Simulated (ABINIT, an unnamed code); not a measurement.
# AlP (F-43m): G0W0 on several meshes in ABINIT, part 2 of 2

Aim: the GW shift of AlP (F-43m) against the k mesh.

ABINIT 10.8.3.22 (patched build); PBE and many-body steps on it, plane waves. Known limits of the many-body steps: not at the basis limit; coarse k mesh.

So far. Step 4 (4×4×4): The gap on the mesh goes from 1.56 eV to 2.32 eV, a correction of +0.76 eV. Step 5 (Empty states on the mesh, 6×6×6 mesh, 120 bands): On this mesh the gap is 1.564 eV.

The database entry behind the starting cell differs from later determinations by our own check (0.1 to 0.3 % short, probably kX units), so it need not match the best structure at ambient conditions.

### Step 6. Screening, 6×6×6 mesh, 110 bands, screening to 141.5 eV

This step: RPA screening on PBE, plane waves, norm-conserving pseudopotentials.

Input file run.abi:

```
acell 3*1.0 Angstrom
rprim 
  -0.000000000000 2.725500000000 2.725500000000
  2.725500000000 -0.000000000000 2.725500000000
  2.725500000000 2.725500000000 -0.000000000000
ntypat 2
znucl 13 15
natom 2
typat 1 2
xred 
  0.000000000000 0.000000000000 0.000000000000
  0.250000000000 0.250000000000 0.250000000000
pp_dirpath "pseudos"
pseudos "Al.upf, P.upf"
ecut 18
ngkpt 6 6 6
nshiftk 1
shiftk 0 0 0
kptopt 1
chksymbreak 0
istwfk *1
occopt 1
irdwfk 1
optdriver 3
nband 110
ecuteps 5.2
inclvkb 2
awtr 1
symchi 1
indata_prefix "in"
outdata_prefix "out"
tmpdata_prefix "tmp"
```

Run with:

```sh
$ abinit run.abi > log
```

Numbers of over 12 decimals in the logs are rounded to 6 here.

The program printed:

```text
.Version 10.8.3.22 of ABINIT. v10.8.2 released Aug 2026.

 Symmetries : space group F-4 3 m (#216); Bravais cF (face-center cubic)
[... echo of the input left out ...]
== DATASET  1 ==================================================================
-   mpi_nproc: 1, omp_nthreads: -1 (-1 if OMP is not activated)

--- !DatasetInfo
iteration_state: {dtset: 1, }
dimensions: {natom: 2, nkpt: 16, mband: 110, nsppol: 1, nspinor: 1, nspden: 1, mpw: 1018, }
cutoff_energies: {ecut:  18.0, pawecutdg:  -1.0, }
electrons: {nelect:   8.00000000E+00, charge:   0.00000000E+00, occopt:   1.00000000E+00, tsmear:   1.00000000E-02, }

 SCREENING: Calculation of the susceptibility and dielectric matrices

 Based on a program developped by R.W. Godby, V. Olevano, G. Onida, and L. Reining.
 Incorporated in ABINIT by V. Olevano, G.-M. Rignanese, and M. Torrent.
.Using double precision arithmetic ; gwpc =  8

[... cell and pseudopotentials left out ...]
--------------------------------------------------------------------------------

 ==== K-mesh for the wavefunctions ====
 Number of points in the irreducible wedge :    16
[... list of points left out ...]
 Together with 24 symmetry operations and time-reversal symmetry
 yields   216 points in the full Brillouin Zone.

 ==== Q-mesh for the screening function ====
 Number of points in the irreducible wedge :    16
[... list of points left out ...]
 Together with 24 symmetry operations and time-reversal symmetry
 yields   216 points in the full Brillouin Zone.

 setmesh: FFT mesh size selected  =    24x   24x   24
          total number of points  =        13824

 vcoul_init : cutoff-mode = AUXILIARY_FUNCTION
 q-points for optical limit:   1
     1)      0.000010    0.000020    0.000030

- screening: taking advantage of time-reversal symmetry
- Maximum band index for partially occupied states nbvw = 4
- Remaining bands to be divided among processors   nbcw = 106
- Number of bands treated by each node ~106

 Number of electrons calculated from density =    8.0000; Expected =    8.0000
 average of density, n =  0.029277
 r_s =    2.0128
 omega_plasma =   16.5051 [eV]

 calculating chi0 at frequencies [eV] :
  1    0.000000E+00    0.000000E+00
  2    0.000000E+00    1.650509E+01

--------------------------------------------------------------------------------
  q-point number  1        q = ( 0.000000, 0.000000, 0.000000) [r.l.u.]
--------------------------------------------------------------------------------
[... chi0 elements left out ...]
 For q-point:  0.000010 0.000020 0.000030
  dielectric constant =   8.3119
  dielectric constant without local fields =   9.5664

  Average fulfillment of the sum rule on Im[epsilon] for q-point    1 :     89.30  [%]
[... wings left out ...]
  q-point number  2        q = ( 0.166667, 0.000000, 0.000000) [r.l.u.]
--------------------------------------------------------------------------------
[... chi0 elements left out ...]
  Average fulfillment of the sum rule on Im[epsilon] for q-point    2 :     92.49  [%]

 [... 14 further q-points ...]
```

This step gave:

| Quantity | Value |
| --- | --- |
| ε∞ with local fields, on this mesh, along the program's q direction | 8.312 |
| the same without local fields | 9.566 |
| plasma frequency | 16.51 eV |
| plane waves in the screening matrix | 169 |

### Step 7. 6×6×6

This step: G0W0 on PBE, plane waves, norm-conserving pseudopotentials.

run.abi: that of step 6 with these lines changed.

```diff
@@ -23,8 +23,17 @@
 irdwfk 1
-optdriver 3
+optdriver 4
 nband 110
+gwcalctyp 0
+ecutsigx 18
+symsigma 1
+nkptgw 2
+kptgw 
+  0.0000000000 0.0000000000 0.0000000000
+  0.5000000000 0.5000000000 0.0000000000
+bdgw 
+  2 8
+  3 6
 ecuteps 5.2
-inclvkb 2
-awtr 1
-symchi 1
+irdscr 1
+ppmodel 1
 indata_prefix "in"
```

Run with:

```sh
$ abinit run.abi > log
```

The program printed:

```text
.Version 10.8.3.22 of ABINIT. v10.8.2 released Aug 2026.

 Symmetries : space group F-4 3 m (#216); Bravais cF (face-center cubic)
[... echo of the input left out ...]
== DATASET  1 ==================================================================
-   mpi_nproc: 1, omp_nthreads: -1 (-1 if OMP is not activated)

--- !DatasetInfo
iteration_state: {dtset: 1, }
dimensions: {natom: 2, nkpt: 16, mband: 110, nsppol: 1, nspinor: 1, nspden: 1, mpw: 1018, }
cutoff_energies: {ecut:  18.0, pawecutdg:  -1.0, }
electrons: {nelect:   8.00000000E+00, charge:   0.00000000E+00, occopt:   1.00000000E+00, tsmear:   1.00000000E-02, }

 SIGMA: Calculation of the GW corrections

 Based on a program developped by R.W. Godby, V. Olevano, G. Onida, and L. Reining.
 Incorporated in ABINIT by V. Olevano, G.-M. Rignanese, and M. Torrent.
.Using double precision arithmetic ; gwpc =  8

[... cell and pseudopotentials left out ...]
--------------------------------------------------------------------------------

 ==== K-mesh for the wavefunctions ====
 Number of points in the irreducible wedge :    16
[... list of points left out ...]
 Together with 24 symmetry operations and time-reversal symmetry
 yields   216 points in the full Brillouin Zone.

 ==== Q-mesh for screening function ====
 Number of points in the irreducible wedge :    16
[... list of points left out ...]
 Together with 24 symmetry operations and time-reversal symmetry
 yields   216 points in the full Brillouin Zone.

 vcoul_init : cutoff-mode = AUXILIARY_FUNCTION
 q-points for optical limit:   1
     1)      0.000010    0.000020    0.000030
 setmesh: FFT mesh size selected  =    27x   27x   27
          total number of points  =        19683

 Number of electrons calculated from density =    8.0000; Expected =    8.0000
[...]
number of omega for Sigma on real axis              0
 max omega for Sigma on real axis  [eV]           0.00
 zcut for avoiding poles [eV]                     0.10

 EPSILON^-1 parameters (SCR file):
 dimension of the eps^-1 matrix on file            169
 dimension of the eps^-1 matrix used               169
 number of plane-waves for wavefunctions           965
 number of bands                                   110
 number of q-points in IBZ                          16
 number of frequencies                               2
 number of real frequencies                          1
 number of imag frequencies                          1

 matrix elements of self-energy operator (all in [eV])

 Perturbative Calculation

--- !SelfEnergy_ee
iteration_state: {dtset: 1, }
kpoint     : [   0.000,    0.000,    0.000, ]
spin       : 1
KS_gap     :    3.325
QP_gap     :    4.227
Delta_QP_KS:    0.901
data: !SigmaeeData |
     Band     E0 <VxcDFT>   SigX SigC(E0)      Z dSigC/dE  Sig(E)    E-E0       E
        2   3.875 -11.903 -14.072   1.229   0.765  -0.307 -12.622  -0.720   3.156
        3   3.875 -11.903 -14.072   1.229   0.765  -0.307 -12.622  -0.720   3.156
        4   3.875 -11.903 -14.072   1.229   0.765  -0.307 -12.622  -0.720   3.156
[...]
--- !SelfEnergy_ee
iteration_state: {dtset: 1, }
kpoint     : [   0.500,    0.500,    0.000, ]
spin       : 1
KS_gap     :    3.679
QP_gap     :    4.571
Delta_QP_KS:    0.891
data: !SigmaeeData |
     Band     E0 <VxcDFT>   SigX SigC(E0)      Z dSigC/dE  Sig(E)    E-E0       E
[...]
5   5.439  -8.312  -4.642  -3.598   0.794  -0.260  -8.255   0.057   5.496
        6   6.343  -9.020  -5.084  -3.704   0.790  -0.266  -8.836   0.184   6.527

== END DATASET(S) ==============================================================
================================================================================

 -outvars: echo values of variables after computation  --------
           etotal      0.0000000000E+00
            nband         110
             nkpt          16
          spgroup         216
 [... the other variables as echoed above ...]

 Calculation completed.
```

Numbers from this step:

```yaml
g0w0_gap_on_the_points_computed: 2.340 eV
starting_gap_on_the_mesh: 1.564 eV
k_of_the_valence_top: 0, 0, 0
k_of_the_conduction_bottom: 0.5, 0.5, 0
z_at_the_valence_top: 0.765
z_at_the_conduction_bottom: 0.794
least_direct_g0w0_gap_on_the_computed_points: 4.226 eV
```

Against G0W0 in ABINIT (4×4×4 mesh, 110 bands, screening to 141.5 eV, Godby-Needs plasmon pole), the gap moves by +0.017 eV.

### Step 8. The runs together

| run | mesh | bands | screening cutoff (eV) | DFT gap (eV) | gap on the mesh (eV) | direct (eV) | ε∞ used |
| --- | --- | --- | --- | --- | --- | --- | --- |
| 4×4×4 | 4×4×4 | 110 | 141.5 | 1.564 | 2.323 | 4.222 | 10.69 |
| 6×6×6 | 6×6×6 | 110 | 141.5 | 1.564 | 2.340 | 4.226 | 8.31 |

### Step 9. Summary of results

- 4×4×4: 2.323 eV
- 6×6×6: 2.340 eV
- known limits: not at the basis limit; coarse k mesh

**Reading.** 6×6×6: +0.017 eV against 4×4×4. Bands and cutoff are finite, so the gap is not at the basis limit. The miss can reach some tenths of an eV and take either sign; the mesh is an error of its own. In the G0W0 runs levels were corrected at 2 k points alone, so a gap called «on the mesh» is the least over those, and an edge elsewhere would be missed. The 4×4×4 mesh is coarse for this cell, which bears on the long-range parts of exchange and screening.

[Paths, hosts, dates, memory and timing lines, banners, echoed tables and standing remarks are left out of the program output.]

[Logs are printed without paths, hosts, clocks, repeated set-up lines and the standing remarks that a program may print on its own settings, such as how far it seeks lower states.]

[Runs of the session that timed out or met a known fault of the program may be left out.]

[Hosts, paths, dates, database ids (printed as entryN), source tags and the programs' standing remarks are cut or masked in the printed files.]

[G0W0 gaps are taken among the corrected bands and points alone; a level outside them can change the order at an edge.]

[Where the unnamed code stands beside ABINIT at settings called matched, ABINIT's density can come from a denser mesh and the files from another edition; pairs whose starting gaps differed by over 0.03 eV were left out, so agreement reads better than it is.]
